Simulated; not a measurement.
## V_O (site 1) in K2MoO4 (C2/m): charge-transition levels and formation energies

Aim: at which Fermi levels does V_O (site 1) in K2MoO4 (C2/m) change its charge? The model is a cell of 56 host atoms with 1 O taken out.

Main program and level: unnamed code; place-levels on PBEsol runs: charge-transition levels and formation energies with image-charge correction and potential alignment at the atomic sites.

## Step 1: Starting point

The cell holds 55 atoms: 16 K, 8 Mo and 31 O. Cell: a = 9.638 Å, b = 11.282 Å, c = 13.703 Å, α = 44.1°, β = 91.4°, γ = 81.4°. It derives from K2MoO4 (space group C2/m). Nearest the centre at fractional (0.347, 0.728, 0.414): Mo23 at 1.77 Å, K9 at 2.75 Å, K1 at 2.76 Å, O54 at 2.87 Å, K5 at 2.87 Å, O35 at 2.89 Å, O42 at 2.90 Å, K14 at 2.91 Å.

Screening for the image-charge correction: ε∞ = (2.71, 2.75, 2.72), ε0 = principal values (5.40, 6.49, 13.84), from a response run on this crystal (DFPT, PBEsol) at that run's own cell.

The cell's shortest repeat is 9.6 Å.

## Step 2: The runs of each charge state

Levels follow from differences of total energies between charge states, each relaxed by itself.

Each atom starts 0.05 Å or so off its site in a random direction. Forces are taken at one point at (¼, ¼, ¼). The cell holds 1 electron more than the neutral one, with a uniform background that keeps it neutral on the whole. The electron count is odd, so at least one spin is unpaired; this run locks the moment at 1 μB.

The sampling was tested on the host first: at the k-points planned (1x1x1 shifted 0.25 0.25 0.25) its energy lies 0.000 eV an atom from the dense-mesh value, under the bound of 0.02 eV set for this test; that bounds the host's error, not the defect's.

One of the inputs; charge, spin and start change from state to state.

Input file qm1_M1.relax/input.yaml:

```yaml
crystal:
  lattice:
    - [-3.24276049, 6.0559037, 6.76040207]
    - [9.04886798, 0.0, 6.73828767]
    - [12.29162847, 6.0559037, -0.0221144]
  atoms:
    - { symbol: K, position: [0.13761593, 0.62723073, 0.36238407] }
    - { symbol: K, position: [0.13761593, 0.62723073, 0.86238407] }
[... 2 atom lines left out ...]
    - { symbol: K, position: [0.36238407, 0.87276927, 0.13761593] }
    - { symbol: K, position: [0.36238407, 0.87276927, 0.63761593] }
[... 2 atom lines left out ...]
    - { symbol: K, position: [0.20372179, 0.04731594, 0.29627821] }
[... 4 atom lines left out ...]
    - { symbol: K, position: [0.29627821, 0.45268406, 0.70372179] }
[... 3 atom lines left out ...]
    - { symbol: Mo, position: [0.47504714, 0.29941831, 0.52495286] }
[... 1 atom line left out ...]
    - { symbol: Mo, position: [0.97504714, 0.79941831, 0.52495286] }
[... 2 atom lines left out ...]
    - { symbol: Mo, position: [0.52495286, 0.70058169, 0.47504714] }
[... 1 atom line left out ...]
    - { symbol: O, position: [0.41436176, 0.51096924, 0.34694589] }
    - { symbol: O, position: [0.41436176, 0.51096924, 0.84694589] }
[... 5 atom lines left out ...]
    - { symbol: O, position: [0.08563824, 0.98903076, 0.15305411] }
[... 2 atom lines left out ...]
    - { symbol: O, position: [0.58563824, 0.48903076, 0.65305411] }
[... 1 atom line left out ...]
    - { symbol: O, position: [0.15305411, 0.77227689, 0.58563824] }
[... 1 atom line left out ...]
    - { symbol: O, position: [0.65305411, 0.27227689, 0.58563824] }
[... 2 atom lines left out ...]
    - { symbol: O, position: [0.63656592, 0.72467252, 0.36343408] }
[... 1 atom line left out ...]
    - { symbol: O, position: [0.36343408, 0.27532748, 0.13656592] }
    - { symbol: O, position: [0.36343408, 0.27532748, 0.63656592] }
[... 2 atom lines left out ...]
    - { symbol: O, position: [0.47534799, 0.14239928, 0.02465201] }
[... 2 atom lines left out ...]
    - { symbol: O, position: [0.97534799, 0.64239928, 0.52465201] }
[... 2 atom lines left out ...]
    - { symbol: O, position: [0.52465201, 0.85760072, 0.47534799] }
    - { symbol: O, position: [0.52465201, 0.85760072, 0.97534799] }
  host:
    repeats: [1, 1, 1]
    atoms:
      - { symbol: K, position: [0.13761593, 0.62723073, 0.36238407] }
      - { symbol: K, position: [0.13761593, 0.62723073, 0.86238407] }
      # ... 54 more atoms of the perfect host
total_charge: -1
basis:
  ecutwfc: 420
  xc_grid: 2
hamiltonian:
  xc: pbesol
kpoints:
  mp_grid: { grid: [1, 1, 1], shift: [0.25, 0.25, 0.25] }
magnetization:
  spin_polarized: true
  initial_magnetization: 1
  spin_locking: { lock_magnetization: hard }
scf:
  occupations: { method: fixed }
  max_iter: 60
output:
  forces: true
  charged_corrections:
    epsilon: [2.71, 2.75, 2.72]
    static_epsilon: [[6.43, 0.0, -0.24], [0.0, 13.84, 0.0], [-0.24, 0.0, 5.46]]
    defect_position: [0.346946, 0.727723, 0.414362]
relax:
  f_tol: 0.02
  max_steps: 80
  random_displacement: { amplitude: 0.05, seed: 5924 }
checkpoint:
  write: "../qm1_M1.relax.run"
  compress: false
  write_wavefunctions: true
  write_every: 100000
```

The run is started by

```
> dft run input.yaml --threads 4 --pin off --max-ram 7536MiB --backend cpu --events-out ev --progress --plain --runs-dir out
```

The relaxed structure is kept and the sampling changed to a 2×2×2 shifted mesh.

The run of this state that the levels use, under PBEsol:

Input file qm1_M1.point/input.yaml:

```yaml
crystal:
  checkpoint: "../qm1_M1.relax.run"
  host: checkpoint
total_charge: -1
basis:
  ecutwfc: 420
  xc_grid: 2
hamiltonian:
  xc: pbesol
kpoints:
  mp_grid: { grid: [2, 2, 2], shift: [0.5, 0.5, 0.5] }
magnetization:
  spin_polarized: true
  initial_magnetization: 1
  spin_locking: { lock_magnetization: hard }
scf:
  occupations: { method: fermi_dirac, width: 0.01 }
  max_iter: 60
output:
  forces: true
  eigenvalues: true
  charged_corrections:
    epsilon: [2.71, 2.75, 2.72]
    static_epsilon: [[6.43, 0.0, -0.24], [0.0, 13.84, 0.0], [-0.24, 0.0, 5.46]]
    defect_position: [0.346946, 0.727723, 0.414362]
  eigenstates: { localisation: true }
  populations: true
  efg: {}
checkpoint:
  read: "../qm1_M1.relax.run"
  write: "../qm1_M1.point.run"
  compress: false
  write_wavefunctions: false
  write_every: 100000
```

Relaxations under PBEsol at one point at (¼, ¼, ¼); times on 4 threads of Arm Neoverse V2, shared host:

```tsv
charge	moment (μB)	occupations	outcome	steps	largest displacement against the far atoms (Å)	time
−1	1	fixed	converged	11	0.41	6.2 min
0	0	fixed	converged	6	0.40	65 s
+1	1	fixed	converged	21	1.71	7.4 min
+2	0	fixed	not converged	-	-	37 s
+2	0	fermi-dirac	converged	16	1.59	2.9 min
+2	2	fixed	not converged	1	-	2.1 min
+2	2	fermi-dirac	converged	23	1.82	20 min
```

Single points under PBEsol at a 2×2×2 shifted mesh; times on 4 threads of Arm Neoverse V2, shared host:

```tsv
charge	moment (μB)	occupations	outcome	time
−1	1	fermi-dirac	converged	3 min
0	0	fermi-dirac	converged	68 s
+1	1	fermi-dirac	converged	2.6 min
+2	0	fermi-dirac	converged	64 s
+2	2	fermi-dirac	converged	3.6 min
```

Distances (Å) from the ideal centre to the nearest atoms after relaxation with PBEsol:

```tsv
charge	moment (μB)	1.	2.	3.	4.	5.	6.
−1	1	Mo 2.02	O 2.73	K 2.75	O 2.75	K 2.85	K 2.86
0	0	Mo 1.99	O 2.70	O 2.72	K 2.80	K 2.88	O 2.89
+1	1	O 1.59	Mo 1.74	O 2.48	K 2.74	O 2.79	K 3.02
+2	0	O 1.69	Mo 1.80	O 1.82	K 2.85	O 2.89	K 3.09
+2	2	O 1.50	Mo 1.75	O 2.50	K 2.70	O 2.83	K 3.02
```

## Step 3: Placing the levels, PBEsol

A charged cell interacts with its images and the background, and its potential has another zero than the host's. place-levels removes the first by a point-charge model, screened by the static dielectric constant since the ions have relaxed around the charge, and the second by comparing potentials at atoms far from the defect.

The host is a run of the defect-free crystal in the same cutoffs, grids and k-points, so that basis and sampling errors cancel in part in the differences. Its band edges come from a run of the primitive cell that searches the zone for them. The host is run in a cell of 28 atoms on a matching mesh. Chemical potentials are energies per atom of O (O2 molecule), run with the same functional and cutoff.

Input file levels.point.yaml:

```yaml
host:
  run: host.point.run
  levels_from: { run: edges.point.run }
states: [qm1_M1.point.run, q0.point.run, qp1_M1.point.run, qp2.point.run, qp2_M2.point.run]
geometry_from:
  qm1_M1.point.run: qm1_M1.relax.run
  q0.point.run: q0.relax.run
  qp1_M1.point.run: qp1_M1.relax.run
  qp2.point.run: qp2.relax_smeared.run
  qp2_M2.point.run: qp2_M2.relax_smeared.run
  host.point.run: host.relax.run
chemical_potentials:
  O:
    energy: -558.282649
    dataset: "<sha256 of the dataset>"
epsilon: [2.71, 2.75, 2.72]
static_epsilon:
  - [6.43, 0.0, -0.24]
  - [0.0, 13.84, 0.0]
  - [-0.24, 0.0, 5.46]
vertical:
  - { from: qm1_M1.point.run, to: qm1_M1.point_neutral.run }
  - { from: qp1_M1.point.run, to: qp1_M1.point_neutral.run }
  - { from: qp2.point.run, to: qp2.point_neutral.run }
  - { from: qp2_M2.point.run, to: qp2_M2.point_neutral.run }
```

The run is started by

```
> dft place-levels levels.point.yaml -- --threads 4 --pin off --max-ram 7536MiB
```

Numbers of over 12 decimals in the logs are rounded to 6 here.

Log:

```text
[... repeated set-up lines and file paths are left out, and long positions are rounded to six places ...]
(+2/+1) 2.361 eV above the valence edge, 1.966 eV under the conduction edge
(+1/0) 2.454 eV above the valence edge, 1.874 eV under the conduction edge
(0/-1) 4.328 eV above the valence edge (+4.462 eV without the band-filling correction), 0.000 eV under the conduction edge
formation energy of charge +2: +0.070 eV with the Fermi level at the valence edge
formation energy of charge +1: +2.431 eV with the Fermi level at the valence edge
formation energy of charge 0: +4.885 eV with the Fermi level at the valence edge
formation energy of charge -1: +9.212 eV with the Fermi level at the valence edge
vertical -1 to 0: no energy, since no alignment is typed
  the change from vertical[0].from (qm1_M1.point.run) to vertical[0].to (qm1_M1.point_neutral.run): by its potential at epsilon [2.71, 2.75, 2.72] it stands at 0.539 0.727 0.475, with an rms radius of about 3.1 Å (1.9 1.7 1.9 Å across the planes of the cell's [...]
vertical +1 to 0: no energy, since no alignment is typed
  the change from vertical[1].from (qp1_M1.point.run) to vertical[1].to (qp1_M1.point_neutral.run): by its spins about the atoms it stands at 0.530 0.653 0.481, with an rms radius of about 1.8 Å (0.9 1.2 1.1 Å across the planes of the cell's vectors); [...]
vertical +2 to 0: no energy, since no alignment is typed
  the change from vertical[2].from (qp2.point.run) to vertical[2].to (qp2.point_neutral.run): by its potential at epsilon [2.71, 2.75, 2.72] it stands at 0.504 0.476 0.502, with an rms radius of about 3.4 Å (1.9 2.1 1.9 Å across the planes of the cell's [...]
vertical +2 to 0: no energy, since no alignment is typed
  the change from vertical[3].from (qp2_M2.point.run) to vertical[3].to (qp2_M2.point_neutral.run): by its potential at epsilon [2.71, 2.75, 2.72] it stands at 0.508 0.642 0.432, with an rms radius of about 4.2 Å (2.1 2.5 2.7 Å across the planes of the cell's [...]
  edges by pbesol of host.levels_from (edges.point.run), its mesh sampled to repeats of 29.99 Å (the valence edge +0.050 eV and the conduction edge -0.052 eV from those of the host's own run), gap 4.328 eV; the host is sampled to repeats of 19.28 Å
  the defect's cells are sampled to repeats of 19.28 Å, like sampling
  charge +2: -80869.9729 eV with its correction of +0.878 eV, at epsilon [[6.43, 0, -0.24], [0, 13.84, 0], [-0.24, 0, 5.46]], aligned at sites: -0.0618 eV, mean over 30 atomic sites at or beyond 4.82 Å from the defect at [0.3469, 0.7277, 0.4144], with [...]
  charge +1: -80864.0578 eV with its correction of +0.161 eV, at epsilon [[6.43, 0, -0.24], [0, 13.84, 0], [-0.24, 0, 5.46]], aligned at sites: -0.0890 eV, mean over 30 atomic sites at or beyond 4.82 Å from the defect at [0.3469, 0.7277, 0.4144], with [...]
  charge 0: +0.000 eV for its dipole among its images, +0.008 omitted
  charge -1: -80850.0345 eV with its correction of +0.295 eV, at epsilon [[6.43, 0, -0.24], [0, 13.84, 0], [-0.24, 0, 5.46]], aligned at sites: -0.0448 eV, mean over 31 atomic sites at or beyond 4.82 Å from the defect at [0.3469, 0.7277, 0.4144], with [...]
  states[0] (qm1_M1.point.run): levels filled in part (TS 0.005 eV): its energy is of no whole electron's
  charge +2: states[4] (qp2_M2.point.run) stands 2.842 eV higher, with a moment of 2.00 μB against 0.00
  states[4] (qp2_M2.point.run): levels filled in part (TS 0.007 eV): its energy is of no whole electron's
  of states[3] (qp2.point.run): it parts from the run at its places by a charge that spreads by about 2.1 Å along one vector (1.3 Å or more is wide), by its potential at epsilon [2.71, 2.75, 2.72], taken for that of held ions (one typed too small widens it), [...]
  of states[2] (qp1_M1.point.run): its alignment with the host at atomic sites is doubtful: a part of the defect, O at [0.4144, 0.5110, 0.3469], stands 3.17 Å off the defect's place or the host's site by it, at or past 2.87 Å (0.6 of the 4.82 Å from which on [...]
  of states[1] (q0.point.run): its displacements don't fall off away from the defect: farther atoms stand 0.075 Å off the host's places. [...]
  of states[0] (qm1_M1.point.run): it parts from the run at its places by a charge that spreads by about 1.7 Å along one vector (1.3 Å or more is wide), by its potential at epsilon [2.71, 2.75, 2.72], taken for that of held ions (one typed too small widens [...]
  of states[4] (qp2_M2.point.run): it parts from the run at its places by a charge that spreads by about 2.5 Å along one vector (1.3 Å or more is wide), by its potential at epsilon [2.71, 2.75, 2.72], taken for that of held ions (one typed too small widens [...]
  vertical[0].from (qm1_M1.point.run): levels filled in part (TS 0.005 eV): its energy is of no whole electron's
  of vertical[0].from (qm1_M1.point.run): its displacements don't fall off away from the defect: farther atoms stand 0.065 Å off the host's places. [...]
  of vertical[0].to (qm1_M1.point_neutral.run): its displacements don't fall off away from the defect: farther atoms stand 0.065 Å off the host's places. [...]
  of vertical[1].from (qp1_M1.point.run): its displacements don't fall off away from the defect: farther atoms stand 0.09 Å off the host's places. [...]
  of vertical[1].to (qp1_M1.point_neutral.run): its displacements don't fall off away from the defect: farther atoms stand 0.09 Å off the host's places. [...]
  of vertical[2].from (qp2.point.run): its displacements don't fall off away from the defect: farther atoms stand 0.078 Å off the host's places. [...]
  vertical[2].to (qp2.point_neutral.run): levels filled in part (TS 0.026 eV): its energy is of no whole electron's
  of vertical[2].to (qp2.point_neutral.run): its displacements don't fall off away from the defect: farther atoms stand 0.078 Å off the host's places. [...]
  vertical[3].from (qp2_M2.point.run): levels filled in part (TS 0.007 eV): its energy is of no whole electron's
  of vertical[3].from (qp2_M2.point.run): its displacements don't fall off away from the defect: farther atoms stand 0.143 Å off the host's places. [...]
  of vertical[3].to (qp2_M2.point_neutral.run): its displacements don't fall off away from the defect: farther atoms stand 0.143 Å off the host's places. [...]
```

Run time: 0.52 s. Hardware: 4 threads of Arm Neoverse V2, shared host.

Under PBEsol the gap is 4.33 eV, (+2/+1) 2.36, (+1/0) 2.45, (0/−1) 4.33 (with band filling) eV.

Levels between the charges placed, in eV above the valence top:

```tsv
	gap (eV)	(+2/+1)	(+1/0)	(0/−1)
PBEsol	4.33	2.36	2.45	4.33
```

Corrections by state:

```tsv
charge	moment (μB)	image terms and alignment (eV)	band filling (eV)	ε used	over the lowest of its charge, as the program ranks them, band filling apart (eV)
+2	0.0	0.878	-	principal values (5.40, 6.49, 13.84)	0.000
+1	1.0	0.161	-	principal values (5.40, 6.49, 13.84)	0.000
0	0.0	0.000	-	-	0.000
−1	1.0	0.295	-0.134	principal values (5.40, 6.49, 13.84)	0.000
+2	2.0	0.492	-	principal values (5.40, 6.49, 13.84)	2.842
```

The charged structures listed were also run neutral, and place-levels reads from each pair, by the potential or the spins, how wide the charge is by which they differ; that can be the carrier of either run.

```tsv
charge	rms radius (Å)	spread where it is widest against the cell (Å)	wide from (Å)	reading
+2	3.4	2.15	1.32	wide
+1	1.8	1.17	1.32	narrow
−1	3.1	1.72	1.32	wide
```

The neutral runs of these pairs need not share the spin of the lowest neutral state, and very wide values only mean spread over the cell.

From the program's caveats on the states, each cut to its opening words:

- charge +2: it parts from the run at its places by a charge that spreads by about 2.1 Å along one vector (1.3 Å or more is wide), by its potential at epsilon [2.71, 2.75, [...]
- charge +2, +1 (1 μB), +2 (2 μB): its alignment with the host at atomic sites is doubtful: a part of the defect, O at [0.4144, 0.5110, 0.3469], stands 3.17 Å off the defect's place or the [...]
- charge +2: its alignment with the host at atomic sites is doubtful: the mean over the far sites moves by +0.0949 eV from their farther parts to their nearer, more than [...]
- charge +2: its displacements don't fall off away from the defect: farther atoms stand 0.078 Å off the host's places
- charge +1 (1 μB): its displacements don't fall off away from the defect: farther atoms stand 0.09 Å off the host's places
- charge 0: its displacements don't fall off away from the defect: farther atoms stand 0.075 Å off the host's places
- charge −1 (1 μB): it parts from the run at its places by a charge that spreads by about 1.7 Å along one vector (1.3 Å or more is wide), by its potential at epsilon [2.71, 2.75, [...]
- charge −1 (1 μB): a band-filling correction moves a carrier to the host's band edge, which changes its energy by -0.134 eV
- charge −1 (1 μB): its displacements don't fall off away from the defect: farther atoms stand 0.065 Å off the host's places
- charge +2 (2 μB): it parts from the run at its places by a charge that spreads by about 2.5 Å along one vector (1.3 Å or more is wide), by its potential at epsilon [2.71, 2.75, [...]
- charge +2 (2 μB): its alignment with the host at atomic sites is doubtful: the mean over the far sites moves by +0.1114 eV from their farther parts to their nearer, more than [...]
- charge +2 (2 μB): its displacements don't fall off away from the defect: farther atoms stand 0.143 Å off the host's places
- charge +2 (2 μB): its moments are held at its close (magnetization.spin_locking), by a field of 1.479 eV a Bohr magneton, and its energy and levels are of the state that this [...]

(Part 1 of 2 ends here.)

[Logs are printed without paths, hosts, clocks, repeated set-up lines and the standing remarks that a program may print on its own settings, such as how far it seeks lower states.]

[Hosts, paths, dates, database ids (printed as entryN), source tags and the programs' standing remarks are cut or masked in the printed files.]

[Where a table of states has a column of steps, it counts the stored structures, which are thinned; the runs took as many ionic steps or more.]

[A defect's name tells the site on which it was built; relaxed atoms can leave that site.]

[For some hosts the program warned that the k-mesh of the response run may be too coarse for force constants and the static dielectric constant; such warnings are not shown here.]
